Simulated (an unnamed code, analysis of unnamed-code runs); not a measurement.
Records of electronic-structure calculations.

**A hop of O in YPO4 (I4_1/amd), charge 0**

The cell holds 47 atoms: 8 Y, 8 P and 31 O. Cell: a = 9.138 Å, b = 9.138 Å, c = 9.746 Å, α = 57.8°, β = 57.8°, γ = 64.5°. It derives from YPO4 (space group I4_1/amd). Nearest the centre at fractional (0.876, 0.375, 0.212): P12 at 0.76 Å, O36 at 1.29 Å, O43 at 2.12 Å, O27 at 2.14 Å, O47 at 2.91 Å, O31 at 2.96 Å, O35 at 3.00 Å, O20 at 3.03 Å.

| Item | Value |
| --- | --- |
| method | plane-wave PAW DFT, PBEsol; relaxation of all atoms of a defect supercell (and 2 further levels or steps) |
| program | unnamed code |
| settings of one run | cutoff 420 eV, 1×1×1 k-mesh, hop length ideal 2.56956 Å |
| cost | 4 runs, 15 min in all on 4 threads of Arm Neoverse V1, shared host (the runs of this entry) |
| notes | One k-point samples the zone, so gaps and level spacings can miss the band edges. In at least one step between neighbouring images a covalent bond changes partner or an atom goes far. The images sample such a step coarsely, so the top may lie higher. Limits: sampling at the zone centre alone can move energies of charged and open-shell states by tenths of an eV or more in cells of this size. |
| barrier forward | 3.64 eV (in doubt, see below) |
| barrier backward | 3.64 eV |
| end less start | 0.00 eV |
| hop length | 2.57 Å |
| band iterations, as the log counts them | 41 |

The top of the band lies 3.64 eV above the start and 3.64 eV above the end, which are alike in energy and neighbours. The path has 2 maxima, and only the highest was climbed; it lies 1.95 eV above the dip at image 3.

[Hosts, paths, dates, database ids (printed as entryN), source tags and the programs' standing remarks are cut or masked in the printed files.]
